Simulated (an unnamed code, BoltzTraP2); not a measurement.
# Carriers in VCl2O

How do electrons and holes move in VCl2O? Find the band edges, their curvature and the transport coefficients against doping.

Main program and level: unnamed code; DFT PBEsol+U, scalar-relativistic, plane waves, PAW.

**1. Set-up**

Symmetry: Immm, No. 71, orthorhombic system. Conventional cell: a = 3.518 Å, b = 3.642 Å, c = 13.089 Å, α = 90.00°, β = 90.00°, γ = 90.00°. V has 2 O at 1.82 Å and 4 Cl at 2.42 Å nearest. Cl has 2 V at 2.42 Å nearest. Nearest to O lie 2 V at 1.82 Å. Farther neighbours and most contacts between anions are not listed.

**2. A first look on a coarse mesh**

A cheap first run: it tells metal from semiconductor and sets the mesh and the occupations of what follows.

input.yaml

```yaml
crystal:
  lattice:
    - [-1.758944, 1.82108, 6.544549]
    - [1.758944, -1.82108, 6.544549]
    - [1.758944, 1.82108, -6.544549]
  atoms:
    - { symbol: V, position: [0.5, 0.0, 0.5], spin: 2.0 }
    - { symbol: Cl, position: [0.627182, 0.627182, 0.0] }
    - { symbol: Cl, position: [0.372818, 0.372818, 0.0] }
    - { symbol: O, position: [0.0, 0.0, 0.0] }
kpoints:
  mp_grid: { grid: [8, 8, 8] }
hamiltonian:
  xc: pbesol
  hubbard: { sites: [{ species: V, l: d, u_eff: 3.25 }] }
scf:
  occupations: { method: gaussian, width: 0.1 }
  lower_state_search: "off"
output:
  forces: true
  stress: true
  eigenvalues: true
  populations: true
magnetization:
  spin_polarized: true
```

Run with:

```console
dft run input.yaml --threads 2 --pin off --max-ram 5120MiB --backend cpu --events-out ev --progress --plain --runs-dir out
```

Numbers of over 12 decimals in the logs are rounded to 6 here.

The log of the run:

```text
basis.fft_grid_basis auto: the FFT boxes are laid along the combinations [[1, 0, 1], [0, 1, 1], [0, 0, 1]] of the cell's own vectors, 3.642, 3.518 and 7.017 Å long. The dense box has 25×24×48 points. Along the cell's own vectors, as sized, it would have 48×48×48, 3.84 times as many. Of the 8 symmetry operations that the crystal satisfies within crystal.symmetry.tolerance (time reversal apart; of a slab, those that ke [...]
V: projections on atomic orbitals take those of the free atom [Ne] 3s2 3p6 3d3 4s2, of charge +0.00 (hamiltonian.pseudopotentials.projection_atoms); the dataset's partial waves leave at most 5.8e-7 of an orbital's norm unspanned inside its sphere
Cl: projections on atomic orbitals take those of the free atom [Ne] 3s2 3p5, of charge +0.00 (hamiltonian.pseudopotentials.projection_atoms); the dataset's partial waves leave at most 2.1e-7 of an orbital's norm unspanned inside its sphere
O: projections on atomic orbitals take those of the free atom [He] 2s2 2p4, of charge +0.00 (hamiltonian.pseudopotentials.projection_atoms); the dataset's partial waves leave at most 1.9e-8 of an orbital's norm unspanned inside its sphere
Engine: dft, x86_64-unknown-linux-gnu
Pseudopotentials: kind: paw
Pseudopotential: V, paw, valence charge 13, recommended cutoff 420 eV (normal), V.paw
Pseudopotential: Cl, paw, valence charge 7, recommended cutoff 420 eV (normal), Cl.paw
Pseudopotential: O, paw, valence charge 6, recommended cutoff 420 eV (normal), O.paw
Functional definition: PBEsol
  exchange = pbesol_x
  correlation = pbesol_c
Crystal: 4 atoms, lattice volume = 83.853 Å³
Basis set: ecut = 420 eV, 1639 PW (Γ), FFT grids on a1+a3, a2+a3, a3, exchange–correlation on 50×48×96 points (8 copies of the dense FFT grid, shifted against one another)
Bands: 22, of which v1, the nominal top of the filled ones, is band 17 counted from 1 (16 counted from 0)
Symmetry: 8 space group operations
Space group: Immm (ITA 71), of the structure as read, at distance tolerance 4.4e-5 Å
Magnetic group: BNS 71.533 (UNI 631), of the structure as read, at distance tolerance 4.4e-5 Å
k-points: 95 of 512
Non-local potential: V, projectors of the file, l = 0: 3, l = 1: 2, l = 2: 3, l = 3: 1
Non-local potential: Cl, projectors of the file, l = 0: 2, l = 1: 2, l = 2: 2
Non-local potential: O, projectors of the file, l = 0: 2, l = 1: 2, l = 2: 1
PAW form: soft (Blöchl's): semilocal exchange-correlation on the pseudo side does not see the compensation charge
PAW frozen core: V, regenerated for the run's functional, and the local potential with it (the file was generated under x = pbe(κ = 0.804, μ = 0.219515), c = pbe(β = 0.066725))
PAW frozen core: Cl, regenerated for the run's functional, and the local potential with it (the file was generated under x = pbe(κ = 0.804, μ = 0.219515), c = pbe(β = 0.066725))
PAW frozen core: O, regenerated for the run's functional, and the local potential with it (the file was generated under x = pbe(κ = 0.804, μ = 0.219515), c = pbe(β = 0.066725))
PAW one-centre angular grid: V, 590 points (default); XC on 64 Gauss nodes
PAW one-centre angular grid: Cl, 110 points (default); XC on 64 Gauss nodes
PAW one-centre angular grid: O, 110 points (default); XC on 64 Gauss nodes
Initial density: superposition of atomic densities (chi_scale 0.1, normalization cell, long waves kept (reshape's long-wave potential 0.11 eV rms))
Starting moments: Σ|m| = 2 μB on 1 of 4 sites
Initial wavefunctions: pseudopotential atomic-orbital guess
Functional: x = pbesol(κ = 0.804, μ = 0.123457), c = pbesol(β = 0.046)
SCF iter   1: F=—  HF=-5568.815084 eV  |F-HF|=—  |Δ(HF+E_count)|=         —  Δρ=4.47e-2 (↑4.47e-2 ↓3.79e-2)  dr2=9.01e0  dr2_m=3.45e-1  M=1.074 μB ∫|m|=2.819 μB  β_m=0.30  ethr=3.10e-3  ⟨swp⟩=5.9  Hψ=19103  notcnv=0
preconditioner: auto → Kerker (q_TF=auto, 2.336 Å⁻¹)  [metal: Δε(μ)=0.031 eV  Ē_g=9.009 eV  σ=0.100 eV  W_gap=0.17  n_scr=20 (ndim 8)  ℏωp=20.3 eV  f_vac=0.137  D(μ)=2.23/eV (n_scr^D=12)]
spin=Collinear: Kerker preconditioning applied to the charge; magnetization (m = ρ↑ − ρ↓) channel mixes plain (no charge-response kernel on spin).
SCF iter   2: F=—  HF=-5568.472101 eV  |F-HF|=—  |Δ(HF+E_count)|=   3.43e-1  Δρ=3.38e-2 (↑3.38e-2 ↓2.18e-2)  dr2=1.29e0  dr2_m=3.85e-1  M=1.000 μB ∫|m|=2.148 μB  β_m=0.30  ethr=3.10e-3  ⟨swp⟩=3.8  Hψ=9794  notcnv=0  defer=149
SCF iter   3: F=—  HF=-5568.570538 eV  |F-HF|=—  |Δ(HF+E_count)|=   9.84e-2  Δρ=2.24e-2 (↑2.24e-2 ↓1.61e-2)  dr2=7.24e-1  dr2_m=1.96e-1  M=1.000 μB ∫|m|=2.193 μB  β_m=0.30  ethr=3.10e-3  ⟨swp⟩=2.0  Hψ=5033  notcnv=0  defer=149
SCF iter   4: F=—  HF=-5568.582706 eV  |F-HF|=—  |Δ(HF+E_count)|=   1.22e-2  Δρ=1.42e-2 (↑1.42e-2 ↓1.22e-2)  dr2=1.72e-1  dr2_m=1.18e-1  M=1.000 μB ∫|m|=2.108 μB  β_m=0.30  ethr=2.19e-3  ⟨swp⟩=2.1  Hψ=6671  notcnv=0  defer=170
SCF iter   5: F=—  HF=-5568.642760 eV  |F-HF|=—  |Δ(HF+E_count)|=   6.01e-2  Δρ=1.17e-2 (↑1.17e-2 ↓1.02e-2)  dr2=6.10e-2  dr2_m=8.28e-2  M=1.000 μB ∫|m|=1.986 μB  β_m=0.30  ethr=5.22e-4  ⟨swp⟩=2.1  Hψ=6312  notcnv=0  defer=174
SCF iter   6: F=—  HF=-5568.695246 eV  |F-HF|=—  |Δ(HF+E_count)|=   5.25e-2  Δρ=9.43e-3 (↑5.77e-3 ↓9.43e-3)  dr2=4.21e-2  dr2_m=3.96e-2  M=1.000 μB ∫|m|=1.983 μB  β_m=1.00  ethr=1.85e-4  ⟨swp⟩=2.0  Hψ=6686  notcnv=0  defer=174
SCF iter   7: F=—  HF=-5568.731985 eV  |F-HF|=—  |Δ(HF+E_count)|=   3.67e-2  Δρ=2.64e-3 (↑1.48e-3 ↓2.64e-3)  dr2=9.83e-3  dr2_m=2.09e-3  M=1.000 μB ∫|m|=1.905 μB  β_m=0.30  ethr=1.28e-4  ⟨swp⟩=3.0  Hψ=8608  notcnv=0  defer=174
SCF iter   8: F=—  HF=-5568.752418 eV  |F-HF|=—  |Δ(HF+E_count)|=   2.04e-2  Δρ=2.70e-3 (↑2.70e-3 ↓2.01e-3)  dr2=2.55e-3  dr2_m=3.90e-3  M=1.000 μB ∫|m|=1.848 μB  β_m=0.30  ethr=2.98e-5  ⟨swp⟩=2.0  Hψ=5784  notcnv=0  defer=176
Mixer restart at iter 8: flushing history
spin-set hold released at iteration 8 (site moments contracting): the magnetisation degrees of freedom join the quasi-Newton model from the next iteration; the mixer history was flushed
SCF iter   9: F=—  HF=-5568.763272 eV  |F-HF|=—  |Δ(HF+E_count)|=   1.09e-2  Δρ=2.95e-3 (↑2.95e-3 ↓1.90e-3)  dr2=2.52e-3  dr2_m=4.38e-3  M=1.000 μB ∫|m|=1.807 μB  β_m=0.51  ethr=7.71e-6  ⟨swp⟩=1.0  Hψ=4450  notcnv=0  defer=176
SCF iter  10: F=—  HF=-5568.783101 eV  |F-HF|=—  |Δ(HF+E_count)|=   1.98e-2  Δρ=2.98e-3 (↑5.70e-4 ↓2.98e-3)  dr2=7.90e-3  dr2_m=1.55e-3  M=1.000 μB ∫|m|=1.681 μB  β_m=0.57  ethr=7.62e-6  ⟨swp⟩=2.1  Hψ=8013  notcnv=0  defer=176
SCF iter  11: F=—  HF=-5568.784557 eV  |F-HF|=—  |Δ(HF+E_count)|=   1.46e-3  Δρ=2.12e-3 (↑2.12e-3 ↓1.02e-3)  dr2=1.43e-3  dr2_m=1.86e-3  M=1.000 μB ∫|m|=1.610 μB  β_m=0.79  ethr=7.62e-6  ⟨swp⟩=2.2  Hψ=7696  notcnv=0  defer=176
SCF iter  12: F=—  HF=-5568.785896 eV  |F-HF|=—  |Δ(HF+E_count)|=   1.34e-3  Δρ=5.80e-4 (↑5.80e-4 ↓4.31e-4)  dr2=1.80e-4  dr2_m=1.60e-4  M=1.000 μB ∫|m|=1.558 μB  β_m=0.78  ethr=4.34e-6  ⟨swp⟩=2.1  Hψ=6561  notcnv=0  defer=176
SCF iter  13: F=—  HF=-5568.786029 eV  |F-HF|=—  |Δ(HF+E_count)|=   1.33e-4  Δρ=1.93e-4 (↑1.65e-4 ↓1.93e-4)  dr2=2.59e-5  dr2_m=1.83e-5  M=1.000 μB ∫|m|=1.537 μB  β_m=0.78  ethr=5.44e-7  ⟨swp⟩=2.0  Hψ=6855  notcnv=0  defer=176
SCF iter  14: F=—  HF=-5568.786051 eV  |F-HF|=—  |Δ(HF+E_count)|=   2.25e-5  Δρ=7.41e-5 (↑7.41e-5 ↓3.91e-5)  dr2=7.01e-6  dr2_m=1.75e-6  M=1.000 μB ∫|m|=1.530 μB  β_m=0.89  ethr=7.85e-8  ⟨swp⟩=2.1  Hψ=6476  notcnv=0  defer=176
SCF iter  15: F=—  HF=-5568.786053 eV  |F-HF|=—  |Δ(HF+E_count)|=   1.84e-6  Δρ=1.40e-5 (↑1.40e-5 ↓9.27e-6)  dr2=1.33e-6  dr2_m=2.84e-8  M=1.000 μB ∫|m|=1.528 μB  β_m=0.95  ethr=2.12e-8  ⟨swp⟩=2.3  Hψ=6558  notcnv=0  defer=176
SCF iter  16: F=—  HF=-5568.786053 eV  |F-HF|=—  |Δ(HF+E_count)|=   1.72e-9  Δρ=8.99e-6 (↑8.99e-6 ↓4.28e-6)  dr2=3.62e-7  dr2_m=1.36e-8  M=1.000 μB ∫|m|=1.528 μB  β_m=0.97  ethr=4.02e-9  ⟨swp⟩=1.6  Hψ=4765  notcnv=0  defer=176
SCF iter  17: F=-5568.786053 eV  HF=-5568.786053 eV  |F-HF|=3.10e-9  |Δ(HF+E_count)|=   5.48e-8  Δρ=2.93e-6 (↑2.93e-6 ↓1.78e-6)  dr2=2.48e-8  dr2_m=1.51e-9  M=1.000 μB ∫|m|=1.528 μB  ethr=3.03e-10  ⟨swp⟩=8.6  Hψ=17117  notcnv=0
the search or the solves at the SCF's close seem to have found levels that the self-consistency loop had missed (the run counts 1). By its estimate they hold under 1e-12 electrons; where the run keeps them, the occupations were computed again with them
SCF 1 converged in 17 iterations: F = -5568.786053 eV  dr2 = 2.48e-8
  greatest PAW one-centre occupation: 1.000 electrons in one spin orbital (limit 2), on the V atom at site 0 (counted from 0), in its partial waves of l = 0
SCF converged after 17 iterations
Magnetization: 1.0000 μB (17.0000 up, 16.0000 down)
Absolute magnetization: 1.5280 μB (∫|ρ↑−ρ↓|, with the PAW one-centre terms)
Spin contamination: 0.0421 ħ² per cell (⟨S²⟩ above its minimum at these occupations)
Per-site moments (μB) at R_I (Å): [(0.876247, 0.7511955), (-0.037284, 0.998991), (-0.037284, 0.998991), (-0.145912, 0.7511955)]
Free energy (F): -5568.786053 eV
Harris-Foulkes:  -5568.786053 eV  (|F-HF|=3.10e-9)
Internal energy: -5568.786053 eV  (E = F + TS)
E sigma→0 (E₀):  -5568.786053 eV
Fermi energy:    2.989382 eV
--- Per-component energies (eV) ---
  E_band       = -400.156220
  E_kinetic    = 825.071392
  E_local      = -3425.039441  (includes V_loc(G=0)·N_el)
  E_nonlocal   = 58.068361
  E_hartree    = 1430.188187
  E_xc         = -411.277805
  E_vxc        = -497.017048  (∫ρ·V_xc dr)
  E_hubbard    = 2.666491  (on-site DFT+U / exact-exchange correction)
  E_vhub       = 0.002211  (the Hubbard potential's part of the band-sum identity)
  E_paw        = -2518.744776  (= ΣΔE_a)
  E_vpaw       = -221.620156  (= ΣTr[D̂ρ^β])
  E_aug_tail   = 0.002840  (compensation charges beyond the density's cutoff)
  E_ewald      = -1530.063133
  E_core_change = 0.341831  (= ΣΔE_core)
  E_smearing   = -0.000000  (= −TS)
  E_closure    = 0.000000  (closes the sum)
  Σ components = -5568.786053   (vs F -5568.786053, Δ=0.00e0)
--- Forces (eV/Å), atoms counted from 1 ---
  atom   1  V     -0.00000000     0.00000000     0.00000000
  atom   2  Cl    -0.00000000     0.00000000    -0.36519769
  atom   3  Cl     0.00000000     0.00000000     0.36519769
  atom   4  O     -0.00000000     0.00000000    -0.00000000
  max |Σ_I F_I| component: 5.56e-29 eV/Å
--- Stress (GPa, compression-positive) ---
       -2.838628       0.000000       0.000000
        0.000000      -6.412441      -0.000000
        0.000000      -0.000000      -2.429423
  P = ⅓ Tr σ = -3.8935 GPa (-38.935 kbar)
--- Band table (eV; the first three rows and the last of 190) ---
  k-point 0 ↑: bands = [... 13 lower, 1.5543, 2.1410, 2.3925, 2.4818, 3.5573, 4.2013, 5.3756, 5.6917, ... 1 higher]
  k-point 1 ↑: bands = [... 13 lower, 1.5954, 1.8263, 2.3851, 2.3997, 4.0889, 4.3033, 5.5888, 6.0093, ... 1 higher]
  k-point 2 ↑: bands = [... 13 lower, 1.3410, 1.7360, 2.1783, 2.3409, 4.8556, 4.9196, 5.5844, 7.0273, ... 1 higher]
  k-point 94 ↓: bands = [... 13 lower, 1.8105, 2.1649, 2.3031, 4.7509, 5.2068, 5.4966, 6.3724, 6.6565, ... 1 higher]
Occupation matrices written to <dir>
--- Löwdin populations: 4 sites ---
  site symbol       q [e]    m [muB]
     0      V     11.7295     1.2713
     1     Cl      7.2755    -0.0486
     2     Cl      7.2755    -0.0486
     3      O      6.5866    -0.1871
  spilling = 0.004023 (of n_electrons = 33.000000)
```

Wall time 5.5 s (2 threads of AMD EPYC 9R45, shared host); peak memory 0.72 GiB; 11 s of CPU time.

Reading the cycles: dr2 is the Hartree energy of the density residual (eV), the measure of convergence; HF is the Harris–Foulkes estimate of the energy, which meets the free energy F at convergence.

Numbers from this step:

| Property | Result |
| --- | --- |
| free energy | -5568.7861 eV |
| magnetization | 1.000 μB |
| absolute magnetization | 1.528 μB |
| site moments | 0.8762, -0.03728, -0.03728, -0.1459 μB |
| pressure | -3.893 GPa |
| energy per atom | -1392.1965 eV |
| volume per atom | 20.96 Å³ |
| gap by spin | 0.8895, 2.193 eV |
| VBM k | 0.375, -0.375, -0.375 |
| CBM k | 0, -0.5, 0 |
| gap on the ground-state mesh | 0.8895 eV |
| direct gap on the ground-state mesh | 1.067 eV |

Site moment by atom:

| atom | site moment (μB) |
| --- | --- |
| V1 | 0.876 |
| Cl2 | -0.037 |
| Cl3 | -0.037 |
| O4 | -0.146 |

Force by atom:

| atom | x (eV/Å) | y (eV/Å) | z (eV/Å) | size |
| --- | --- | --- | --- | --- |
| V1 | 0.000 | 0.000 | 0.000 | 0.000 |
| Cl2 | 0.000 | 0.000 | -0.365 | 0.365 |
| Cl3 | 0.000 | 0.000 | 0.365 | 0.365 |
| O4 | 0.000 | 0.000 | 0.000 | 0.000 |

The cell starts stretched (-3.9 GPa), and the mesh shows a gap of 0.89 eV.

(Part 1 of 5 ends here.)

[Launcher and loader lines and one remark on files are left out of these logs.]

[Logs are printed without paths, hosts, clocks, repeated set-up lines and the standing remarks that a program may print on its own settings, such as how far it seeks lower states.]

[Hosts, paths, dates, database ids (printed as entryN), source tags and the programs' standing remarks are cut or masked in the printed files.]
